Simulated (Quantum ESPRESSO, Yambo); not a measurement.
# Excitons of CsI (Pm-3m): kernels and approximations, part 2 of 3

Wanted: excitons and ε₂ of CsI (Pm-3m), with cost.

Quantum ESPRESSO 7.5 and Yambo 5.3.0; PBE and many-body steps on it, plane waves. Known limits of the many-body steps: not at the basis limit; bindings not settled in the k mesh.

So far. Step 4 (Screening and self-energy, 4×4×4 mesh, 114 bands …): The gap on the mesh goes from 3.64 eV to 5.75 eV, a correction of +2.11 eV. Step 5 (Excitons): The lowest state lies at 5.031 eV, 0.721 eV under the direct gap.

**6. Levels from G0W0**

This step: Bethe-Salpeter equation on PBE with G0W0 levels with spin-orbit coupling, plane waves, norm-conserving pseudopotentials.

bse4.in reads:

```
optics
bss
bse
em1s
dipoles
rim_cut
RandQpts= 1000000
RandGvec= 1 RL
Chimod= "HARTREE"
BSKmod= "SEX"
BSEmod= "resonant"
BSSmod= "d"
BSENGexx= 30 Ry
BSENGBlk= 5 Ry
% BSEQptR
 1 | 1 |
%
% BSEBands
 21 | 32 |
%
% BEnRange
 0 | 9 | eV
%
% BDmRange
 0.1 | 0.1 | eV
%
BEnSteps= 181
% BLongDir
 1 | 0 | 0 |
%
% BndsRnXs
 1 | 66 |
%
NGsBlkXs= 5 Ry
% LongDrXs
 1 | 1 | 1 |
%
KfnQPdb= "E < ./gw1/ndb.QP"
WRbsWF
```

Run with:

```sh
$ OMP_NUM_THREADS=1 mpirun -n 8 yambo -F bse4.in -J bse4,bse3_W -C bse4 > bse4.log
```

Log:

```text
 Yambo, version 5.3.0

 [02] CORE Variables Setup
 =========================

  [... cell, symmetries and grids as in the set-up ...]

  [02.05] Energies & Occupations
  ==============================

  [X] === General ===
  [X] Electronic Temperature                        :  0.000000  0.000000 [eV K]
  [X] Bosonic    Temperature                        :  0.000000  0.000000 [eV K]
  [X] Finite Temperature mode                       : no
  [X] El. density                                   :  0.27300E+24 [cm-3]
  [X] Fermi Level                                   :  4.390599 [eV]

  [X] === Gaps and Widths ===
  [X] Conduction Band Min                           :  3.639511 [eV]
  [X] Valence Band Max                              :  0.000000 [eV]
  [X] Filled Bands                                  :  26
  [X] Empty Bands                                   :   27  114
  [X] Direct Gap                                    :  3.639511 [eV]
  [X] Direct Gap localized at k                     :  1
  [X] Indirect Gap                                  :  3.639511 [eV]
  [X] Indirect Gap between kpts                     :  1  1
  [X] Last valence band width                       :  1.314723 [eV]
  [X] 1st conduction band width                     :  2.991021 [eV]

 [03] Transferred momenta grid and indexing
 ==========================================

 IBZ Q-points                                      :  10
 BZ  Q-points                                      :   64

 K/Q-points units:
 rlu = crystal or reduced units; cc = cartesian coordinates; iku = interal k-units

 Q [ 1]         [rlu]:  0.000000  0.000000  0.000000
 Q [ 2]         [rlu]:  0.000000  0.000000  0.250000
 Q [ 3]         [rlu]:  0.000000  0.000000 -0.500000
[...]
[K+QP] Conduction Band Min                        :  5.751032 [eV]
  [K+QP] Valence Band Max                           :  0.000000 [eV]
  [K+QP] Filled Bands                               :  26
  [K+QP] Empty Bands                                :   27  114
  [K+QP] Direct Gap                                 :  5.751032 [eV]
  [K+QP] Direct Gap localized at k                  :  1
  [K+QP] Indirect Gap                               :  5.751032 [eV]
  [K+QP] Indirect Gap between kpts                  :  1  1
  [K+QP] Last valence band width                    :  1.255538 [eV]
  [K+QP] 1st conduction band width                  :  3.327591 [eV]

  [coarse-grid] Minimum Bare Gap        [ev]:  3.639511
  [coarse-grid] Minimum Gap Correction  [ev]:  2.111521

  Eqp @ K [ 1]
  -44.21673 -44.21673 -44.21673 -44.21673 -42.50490 -42.50490 -42.50402 -42.50402
  -42.50402 -42.50402 -20.67349 -20.67349 -10.96473 -10.96473  -8.53478  -8.53478
   -6.89701     -6.89701     -6.89701     -6.89701     -1.13921     -1.13921    -0.161458E-4 -0.135134E-3
[...]
Eqp @ K [ 2]
[...]
Eqp @ K [ 3]
[...]
Eqp @ K [ 8]
[...]
Eqp @ K [ 9]
[...]
12.10615  12.10615  13.08310  13.08310  14.67256  14.67256  15.68454  15.68454
   15.68454  15.68454  15.72722  15.72722  16.13894  16.13894  16.13894  16.13894

 [06] Dipoles
 ============

  [06.01] Setup: observables and procedures
  =========================================

  [WARNING] [r,Vnl^pseudo] included in position and velocity dipoles.

  [WARNING] In case H contains other non local terms, these are neglected

 [07] Static Dielectric Matrix
 =============================

    [08.01.05.02] Main kernel loop
    ==============================

    [08.01.05.03] Wave-Function Phases
    ==================================

    [BSE] WF phases found       :  14.65278 [o/o]

   [08.01.06] BSE solver(s) @q1
   ============================

   [SLK-Digonalization]  Pools        :  2
   [SLK-Digonalization]  BLACS grid   :  2  2

   [08.01.07] Diago Solver @q1
   ===========================

 [11] Game Over & Game summary
```

This step gave:

```
transitions in the window                                      : 2304
direct gap of the transition levels                            : 5.751 eV
lowest state                                                   : 5.061 eV
first strong exciton (over a fiftieth of the strongest listed) : 5.080 eV
binding of the lowest state below the direct gap               : 0.6896 eV
Coulomb term of one mesh cell                                  : 0.7174 eV
```

The binding is 0.96 times the screened Coulomb term of one mesh cell (0.72 eV), so it is not shown settled.

The lowest state lies at 5.061 eV, 0.690 eV under the direct gap.

**7. Beyond Tamm-Dancoff**

This step: Bethe-Salpeter equation on PBE with a scissors shift with spin-orbit coupling, plane waves, norm-conserving pseudopotentials.

bse5.in, as its differences from bse4.in of step 6:

```diff
@@ -10,3 +10,3 @@
 BSKmod= "SEX"
-BSEmod= "resonant"
+BSEmod= "coupling"
 BSSmod= "d"
@@ -18,3 +18,3 @@
 % BSEBands
- 21 | 32 |
+ 23 | 32 |
 %
@@ -37,3 +37,5 @@
 %
-KfnQPdb= "E < ./gw1/ndb.QP"
+% KfnQP_E
+ 2.112 | 1.0 | 1.0 |
+%
 WRbsWF
```

Run with:

```sh
$ OMP_NUM_THREADS=1 mpirun -n 8 yambo -F bse5.in -J bse5,bse3_W -C bse5 > bse5.log
```

Log:

```text
 Yambo, version 5.3.0

 [02] CORE Variables Setup
 =========================

  [... cell, symmetries and grids as in the set-up ...]

  [02.05] Energies & Occupations
  ==============================

  [X] === General ===
  [X] Electronic Temperature                        :  0.000000  0.000000 [eV K]
  [X] Bosonic    Temperature                        :  0.000000  0.000000 [eV K]
  [X] Finite Temperature mode                       : no
  [X] El. density                                   :  0.27300E+24 [cm-3]
  [X] Fermi Level                                   :  4.390599 [eV]

  [X] === Gaps and Widths ===
  [X] Conduction Band Min                           :  3.639511 [eV]
  [X] Valence Band Max                              :  0.000000 [eV]
  [X] Filled Bands                                  :  26
  [X] Empty Bands                                   :   27  114
  [X] Direct Gap                                    :  3.639511 [eV]
  [X] Direct Gap localized at k                     :  1
  [X] Indirect Gap                                  :  3.639511 [eV]
  [X] Indirect Gap between kpts                     :  1  1
  [X] Last valence band width                       :  1.314723 [eV]
  [X] 1st conduction band width                     :  2.991021 [eV]

 [03] Transferred momenta grid and indexing
 ==========================================

 IBZ Q-points                                      :  10
 BZ  Q-points                                      :   64

 K/Q-points units:
 rlu = crystal or reduced units; cc = cartesian coordinates; iku = interal k-units

 Q [ 1]         [rlu]:  0.000000  0.000000  0.000000
 Q [ 2]         [rlu]:  0.000000  0.000000  0.250000
 Q [ 3]         [rlu]:  0.000000  0.000000 -0.500000
[...]
[K+QP] Valence Band Max                           :  0.000000 [eV]
  [K+QP] Filled Bands                               :  26
  [K+QP] Empty Bands                                :   27  114
  [K+QP] Direct Gap                                 :  5.751511 [eV]
  [K+QP] Direct Gap localized at k                  :  1
  [K+QP] Indirect Gap                               :  5.751511 [eV]
  [K+QP] Indirect Gap between kpts                  :  1  1
  [K+QP] Last valence band width                    :  1.314723 [eV]
  [K+QP] 1st conduction band width                  :  2.991021 [eV]

  [coarse-grid] Minimum Bare Gap        [ev]:  3.639511
  [coarse-grid] Minimum Gap Correction  [ev]:  2.112000

  Eqp @ K [ 1]
  -44.13616 -44.13616 -44.13616 -44.13616 -42.42432 -42.42432 -42.42345 -42.42345
  -42.42345 -42.42345 -20.59291 -20.59291 -10.88415 -10.88415  -8.45420  -8.45420
   -6.8164      -6.8164      -6.8164      -6.8164      -1.0586      -1.0586     -0.36134E-10 -0.26738E-10
[...]
Eqp @ K [ 2]
[...]
Eqp @ K [ 3]
[...]
Eqp @ K [ 8]
[...]
Eqp @ K [ 9]
[...]
11.70288  11.70288  12.67983  12.67983  14.26929  14.26929  15.28127  15.28127
   15.28127  15.28127  15.32395  15.32395  15.73567  15.73567  15.73567  15.73567

 [06] Dipoles
 ============

  [06.01] Setup: observables and procedures
  =========================================

  [WARNING] [r,Vnl^pseudo] included in position and velocity dipoles.

  [WARNING] In case H contains other non local terms, these are neglected

 [07] Static Dielectric Matrix
 =============================

    [08.01.05.02] Main kernel loop
    ==============================

    [08.01.05.03] Wave-Function Phases
    ==================================

    [BSE] WF phases found       :  14.87500 [o/o]

   [08.01.06] BSE solver(s) @q1
   ============================

   [SLK-Digonalization]  Pools        :  2
   [SLK-Digonalization]  BLACS grid   :  2  2

   [08.01.07] Diago Solver @q1
   ===========================

   [WARNING] Parallel non-herm diag not yet implemented. Switching to LK

 [11] Game Over & Game summary
```

Numbers from this step:

- transitions in the window: 1536
- direct gap of the transition levels: 5.752 eV
- lowest state: 5.049 eV
- first strong exciton (over a fiftieth of the strongest listed): 5.071 eV
- binding of the lowest state below the direct gap: 0.7029 eV
- Coulomb term of one mesh cell: 0.7174 eV

The binding is 0.98 times the screened Coulomb term of one mesh cell (0.72 eV), so it is not shown settled.

The lowest state lies at 5.049 eV, 0.703 eV under the direct gap.

The ε₂ has structure finer than the step of the table below, so its rows give means over 0.25 eV, whole bins alone (the curve runs from 0 to 9 eV). Peaks (eV: height): BSE 5.050: 3.58, 5.950: 7.11, 7.200: 3.42, 7.600: 2.79; no electron-hole interaction 6.950: 4.67, 7.350: 5.92, 7.600: 6.58, 8.300: 5.28.

Field along x; broadening 0.1 eV; transition window only. Limits: finite bands, cutoff and mesh; exciton not shown settled in the k mesh. The ε₂ by photon energy; means over each step:

| photon energy (eV) | BSE | no electron-hole interaction |
| --- | --- | --- |
| 0.25 | 0.00133 | 7.7e-4 |
| 0.50 | 0.00268 | 0.00154 |
| 0.75 | 0.00409 | 0.00234 |
| 1.00 | 0.00560 | 0.00317 |
| 1.25 | 0.00724 | 0.00405 |
| 1.50 | 0.00906 | 0.00500 |
| 1.75 | 0.0111 | 0.00602 |
| 2.00 | 0.0135 | 0.00715 |
| 2.25 | 0.0163 | 0.00840 |
| 2.50 | 0.0197 | 0.00982 |
| 2.75 | 0.0239 | 0.0115 |
| 3.00 | 0.0292 | 0.0133 |
| 3.25 | 0.0363 | 0.0156 |
| 3.50 | 0.0459 | 0.0183 |
| 3.75 | 0.0599 | 0.0216 |
| 4.00 | 0.0818 | 0.0259 |
| 4.25 | 0.120 | 0.0314 |
| 4.50 | 0.205 | 0.0391 |
| 4.75 | 0.505 | 0.0504 |
| 5.00 | 2.42 | 0.0693 |
| 5.25 | 2.40 | 0.110 |
| 5.50 | 1.74 | 0.279 |
| 5.75 | 2.98 | 0.928 |
| 6.00 | 5.87 | 0.687 |
| 6.25 | 4.46 | 0.578 |
| 6.50 | 2.71 | 0.997 |
| 6.75 | 2.49 | 1.68 |
| 7.00 | 2.47 | 3.83 |
| 7.25 | 2.73 | 4.42 |
| 7.50 | 2.28 | 5.05 |
| 7.75 | 1.77 | 4.45 |
| 8.00 | 1.03 | 3.08 |
| 8.25 | 1.06 | 4.24 |
| 8.50 | 0.498 | 3.05 |
| 8.75 | 0.435 | 2.72 |

**8. Finite momentum (q 2)**

bse6.in, as its differences from bse5.in of step 7:

```diff
@@ -10,3 +10,3 @@
 BSKmod= "SEX"
-BSEmod= "coupling"
+BSEmod= "resonant"
 BSSmod= "d"
@@ -15,3 +15,3 @@
 % BSEQptR
- 1 | 1 |
+ 2 | 2 |
 %
```

Run with:

```sh
$ OMP_NUM_THREADS=1 mpirun -n 8 yambo -F bse6.in -J bse6,bse3_W -C bse6 > bse6.log
```

Log:

```text
 Yambo, version 5.3.0

 [02] CORE Variables Setup
 =========================

  [... cell, symmetries and grids as in the set-up ...]

  [02.05] Energies & Occupations
  ==============================

  [X] === General ===
  [X] Electronic Temperature                        :  0.000000  0.000000 [eV K]
  [X] Bosonic    Temperature                        :  0.000000  0.000000 [eV K]
  [X] Finite Temperature mode                       : no
  [X] El. density                                   :  0.27300E+24 [cm-3]
[...]
[06] Dipoles
 ============

  [06.01] Setup: observables and procedures
  =========================================

  [WARNING] [r,Vnl^pseudo] included in position and velocity dipoles.

  [WARNING] In case H contains other non local terms, these are neglected

 [07] Static Dielectric Matrix
 =============================

    [08.01.05.02] Main kernel loop
    ==============================

   [08.01.06] BSE solver(s) @q2
   ============================

   [SLK-Digonalization]  Pools        :  2
   [SLK-Digonalization]  BLACS grid   :  2  2

   [08.01.07] Diago Solver @q2
   ===========================

 [11] Game Over & Game summary
```

Numbers from this step:

- transitions in the window: 1536
- lowest state: 5.125 eV
- first strong exciton (over a fiftieth of the strongest listed): 5.380 eV

The lowest state lies at 5.125 eV.

The ε₂ has structure finer than the step of the table below, so its rows give means over 0.2 eV, whole bins alone (the curve runs from 0 to 9 eV). Peaks (eV: height): BSE 5.55: 1.63, 6.15: 3.06, 6.75: 3.74, 7.30: 3.15, 7.90: 2.16; no electron-hole interaction 7.95: 4.88.

Longitudinal response along q; broadening 0.1 eV; transition window only; momentum transfer q number 2. Limits: finite bands, cutoff and mesh; exciton not shown settled in the k mesh. Table of ε₂ by photon energy; means over each step:

| photon energy (eV) | BSE | no electron-hole interaction |
| --- | --- | --- |
| 0.2 | 0.00531 | 0.00377 |
| 0.4 | 0.00565 | 0.00397 |
| 0.6 | 0.00603 | 0.00419 |
| 0.8 | 0.00645 | 0.00443 |
| 1.0 | 0.00691 | 0.00469 |
| 1.2 | 0.00743 | 0.00497 |
| 1.4 | 0.00801 | 0.00528 |
| 1.6 | 0.00867 | 0.00562 |
| 1.8 | 0.00940 | 0.00600 |
| 2.0 | 0.0102 | 0.00641 |
| 2.2 | 0.0112 | 0.00687 |
| 2.4 | 0.0123 | 0.00738 |
| 2.6 | 0.0136 | 0.00795 |
| 2.8 | 0.0151 | 0.00859 |
| 3.0 | 0.0169 | 0.00931 |
| 3.2 | 0.0190 | 0.0101 |
| 3.4 | 0.0216 | 0.0111 |
| 3.6 | 0.0248 | 0.0121 |
| 3.8 | 0.0288 | 0.0134 |
| 4.0 | 0.0340 | 0.0148 |
| 4.2 | 0.0409 | 0.0166 |
| 4.4 | 0.0504 | 0.0186 |
| 4.6 | 0.0643 | 0.0211 |
| 4.8 | 0.0866 | 0.0241 |
| 5.0 | 0.128 | 0.0280 |
| 5.2 | 0.234 | 0.0329 |
| 5.4 | 0.704 | 0.0396 |
| 5.6 | 1.35 | 0.0492 |
| 5.8 | 1.23 | 0.0650 |
| 6.0 | 2.02 | 0.101 |
| 6.2 | 2.99 | 0.242 |
| 6.4 | 2.77 | 0.268 |
| 6.6 | 3.05 | 0.371 |
| 6.8 | 3.53 | 0.566 |
| 7.0 | 2.67 | 1.27 |
| 7.2 | 2.61 | 1.47 |
| 7.4 | 2.80 | 1.77 |
| 7.6 | 1.73 | 3.46 |
| 7.8 | 1.90 | 4.11 |
| 8.0 | 1.61 | 4.48 |
| 8.2 | 1.16 | 3.61 |
| 8.4 | 1.03 | 3.52 |
| 8.6 | 0.586 | 2.76 |
| 8.8 | 0.338 | 2.20 |

**9. Finite momentum (q 3)**

bse7.in, as its differences from bse6.in of step 8:

```diff
@@ -15,3 +15,3 @@
 % BSEQptR
- 2 | 2 |
+ 3 | 3 |
 %
```

Run with:

```sh
$ OMP_NUM_THREADS=1 mpirun -n 8 yambo -F bse7.in -J bse7,bse3_W -C bse7 > bse7.log
```

Log:

```text
 Yambo, version 5.3.0

 [02] CORE Variables Setup
 =========================

  [... cell, symmetries and grids as in the set-up ...]

  [02.05] Energies & Occupations
  ==============================

  [X] === General ===
  [X] Electronic Temperature                        :  0.000000  0.000000 [eV K]
  [X] Bosonic    Temperature                        :  0.000000  0.000000 [eV K]
  [X] Finite Temperature mode                       : no
  [X] El. density                                   :  0.27300E+24 [cm-3]
[...]
[06] Dipoles
 ============

  [06.01] Setup: observables and procedures
  =========================================

  [WARNING] [r,Vnl^pseudo] included in position and velocity dipoles.

  [WARNING] In case H contains other non local terms, these are neglected

 [07] Static Dielectric Matrix
 =============================

    [08.01.05.02] Main kernel loop
    ==============================

   [08.01.06] BSE solver(s) @q3
   ============================

   [SLK-Digonalization]  Pools        :  2
   [SLK-Digonalization]  BLACS grid   :  2  2

   [08.01.07] Diago Solver @q3
   ===========================

 [11] Game Over & Game summary
```

Numbers from this step:

```yaml
transitions_in_the_window: 1536
lowest_state: 5.202 eV
first_strong_exciton_over_a_fiftieth_of_the_strongest_listed: 5.733 eV
```

The lowest state lies at 5.202 eV.

The ε₂ has structure finer than the step of the table below, so its rows give means over 0.2 eV, whole bins alone (the curve runs from 0 to 9 eV). Peaks (eV: height): BSE 6.20: 0.804, 6.70: 1.22, 7.45: 1.55, 8.00: 1.53, 8.70: 1.27; no electron-hole interaction 8.10: 1.93, 8.70: 2.37.

Longitudinal response along q; broadening 0.1 eV; transition window only; momentum transfer q number 3. Limits: finite bands, cutoff and mesh; exciton not shown settled in the k mesh. Table of ε₂ by photon energy; means over each step:

| photon energy (eV) | BSE | no electron-hole interaction |
| --- | --- | --- |
| 0.2 | 0.00204 | 0.00160 |
| 0.4 | 0.00216 | 0.00168 |
| 0.6 | 0.00229 | 0.00177 |
| 0.8 | 0.00243 | 0.00187 |
| 1.0 | 0.00259 | 0.00197 |
| 1.2 | 0.00276 | 0.00208 |
| 1.4 | 0.00296 | 0.00221 |
| 1.6 | 0.00317 | 0.00234 |
| 1.8 | 0.00341 | 0.00249 |
| 2.0 | 0.00367 | 0.00265 |
| 2.2 | 0.00397 | 0.00283 |
| 2.4 | 0.00431 | 0.00302 |
| 2.6 | 0.00470 | 0.00324 |
| 2.8 | 0.00515 | 0.00349 |
| 3.0 | 0.00566 | 0.00376 |
| 3.2 | 0.00626 | 0.00406 |
| 3.4 | 0.00696 | 0.00441 |
| 3.6 | 0.00780 | 0.00480 |
| 3.8 | 0.00881 | 0.00525 |
| 4.0 | 0.0100 | 0.00576 |
| 4.2 | 0.0116 | 0.00636 |
| 4.4 | 0.0136 | 0.00707 |
| 4.6 | 0.0162 | 0.00790 |
| 4.8 | 0.0198 | 0.00889 |
| 5.0 | 0.0252 | 0.0101 |
| 5.2 | 0.0341 | 0.0116 |
| 5.4 | 0.0534 | 0.0135 |
| 5.6 | 0.121 | 0.0159 |
| 5.8 | 0.218 | 0.0193 |
| 6.0 | 0.351 | 0.0243 |
| 6.2 | 0.697 | 0.0334 |
| 6.4 | 0.529 | 0.0590 |
| 6.6 | 0.910 | 0.0853 |
| 6.8 | 1.13 | 0.159 |
| 7.0 | 1.06 | 0.228 |
| 7.2 | 0.916 | 0.352 |
| 7.4 | 1.40 | 0.536 |
| 7.6 | 1.09 | 0.918 |
| 7.8 | 1.13 | 0.964 |
| 8.0 | 1.47 | 1.39 |
| 8.2 | 1.27 | 1.70 |
| 8.4 | 0.902 | 1.86 |
| 8.6 | 1.07 | 2.32 |
| 8.8 | 0.859 | 1.77 |

**10. RPA with local fields (no direct term)**

bse8.in reads:

```
optics
bss
bse
em1s
dipoles
rim_cut
RandQpts= 1000000
RandGvec= 1 RL
Chimod= "HARTREE"
BSKmod= "HARTREE"
BSEmod= "resonant"
BSSmod= "h"
BSENGexx= 30 Ry
BSENGBlk= 5 Ry
% BSEQptR
 1 | 1 |
%
% BSEBands
 21 | 38 |
%
% BEnRange
 0 | 11 | eV
%
% BDmRange
 0.1 | 0.1 | eV
%
BEnSteps= 111
% BLongDir
 1 | 0 | 0 |
%
% BndsRnXs
 1 | 66 |
%
NGsBlkXs= 5 Ry
% LongDrXs
 1 | 1 | 1 |
%
% KfnQP_E
 2.112 | 1.0 | 1.0 |
%
BSHayTrs= -0.02
```

Run with:

```sh
$ OMP_NUM_THREADS=1 mpirun -n 8 yambo -F bse8.in -J bse8,bse3_W -C bse8 > bse8.log
```

Log:

```text
 Yambo, version 5.3.0

 [02] CORE Variables Setup
 =========================

  [... cell, symmetries and grids as in the set-up ...]

  [02.05] Energies & Occupations
  ==============================

  [X] === General ===
  [X] Electronic Temperature                        :  0.000000  0.000000 [eV K]
  [X] Bosonic    Temperature                        :  0.000000  0.000000 [eV K]
  [X] Finite Temperature mode                       : no
  [X] El. density                                   :  0.27300E+24 [cm-3]
[...]
[08.02] BSE solver(s) @q1
  =========================

  [08.03] Haydock Solver in the optics basis @q1 using the hermitian scheme
  =========================================================================

  Accuracy (requested)      : -0.020000 [o/o]

  [WARNING] [EPS_extend] Possible inaccuracy in the EPS prolungation

  [WARNING] [EPS_extend] Possible inaccuracy in the EPS prolungation

  [WARNING] [EPS_extend] Possible inaccuracy in the EPS prolungation

[...]
[WARNING] [EPS_extend] Possible inaccuracy in the EPS prolungation

  [WARNING] [EPS_extend] Possible inaccuracy in the EPS prolungation
  Iterations                :   84

 [11] Game Over & Game summary
```

Numbers from this step:

- transitions in the window: 4608
- direct gap of the transition levels: 5.752 eV

Field along x; broadening 0.1 eV; transition window only. Limits: finite bands, cutoff and mesh. ε₂ against photon energy; read off at these points:

| photon energy (eV) | BSE | no electron-hole interaction |
| --- | --- | --- |
| 0.00 | 0.00729 | 0.00861 |
| 0.30 | 0.00783 | 0.00930 |
| 0.60 | 0.00844 | 0.0101 |
| 0.90 | 0.00913 | 0.0109 |
| 1.20 | 0.00990 | 0.0119 |
| 1.50 | 0.0108 | 0.0131 |
| 1.80 | 0.0118 | 0.0144 |
| 2.10 | 0.0130 | 0.0160 |
| 2.40 | 0.0144 | 0.0178 |
| 2.70 | 0.0160 | 0.0200 |
| 3.00 | 0.0180 | 0.0226 |
| 3.30 | 0.0204 | 0.0259 |
| 3.60 | 0.0234 | 0.0300 |
| 3.90 | 0.0273 | 0.0353 |
| 4.20 | 0.0324 | 0.0424 |
| 4.50 | 0.0398 | 0.0525 |
| 4.80 | 0.0513 | 0.0682 |
| 5.10 | 0.0733 | 0.0972 |
| 5.40 | 0.140 | 0.180 |
| 5.60 | 0.372 | 0.462 |
| 5.90 | 0.514 | 0.646 |
| 6.20 | 0.399 | 0.591 |
| 6.50 | 0.783 | 1.25 |
| 6.80 | 1.27 | 2.21 |
| 7.10 | 2.03 | 3.29 |
| 7.40 | 3.70 | 5.07 |
| 7.70 | 4.31 | 5.27 |
| 8.00 | 2.09 | 3.50 |
| 8.30 | 3.43 | 6.33 |
| 8.60 | 2.68 | 4.30 |
| 8.90 | 3.07 | 6.57 |
| 9.10 | 4.17 | 4.87 |
| 9.20 | 3.54 | 3.64 |
| 9.50 | 3.37 | 5.07 |
| 9.80 | 5.38 | 2.06 |
| 10.10 | 2.71 | 2.38 |
| 10.40 | 3.48 | 2.80 |
| 10.60 | 4.84 | 1.28 |
| 10.70 | 3.39 | 1.27 |
| 11.00 | 5.93 | 1.15 |

[end of part 2 of 3]

[Paths, hosts, dates, memory and timing lines, banners, echoed tables and standing remarks are left out of the program output.]

[Logs are printed without paths, hosts, clocks, repeated set-up lines and the standing remarks that a program may print on its own settings, such as how far it seeks lower states.]

[Runs of the session that timed out or met a known fault of the program may be left out.]

[Hosts, paths, dates, database ids (printed as entryN), source tags and the programs' standing remarks are cut or masked in the printed files.]
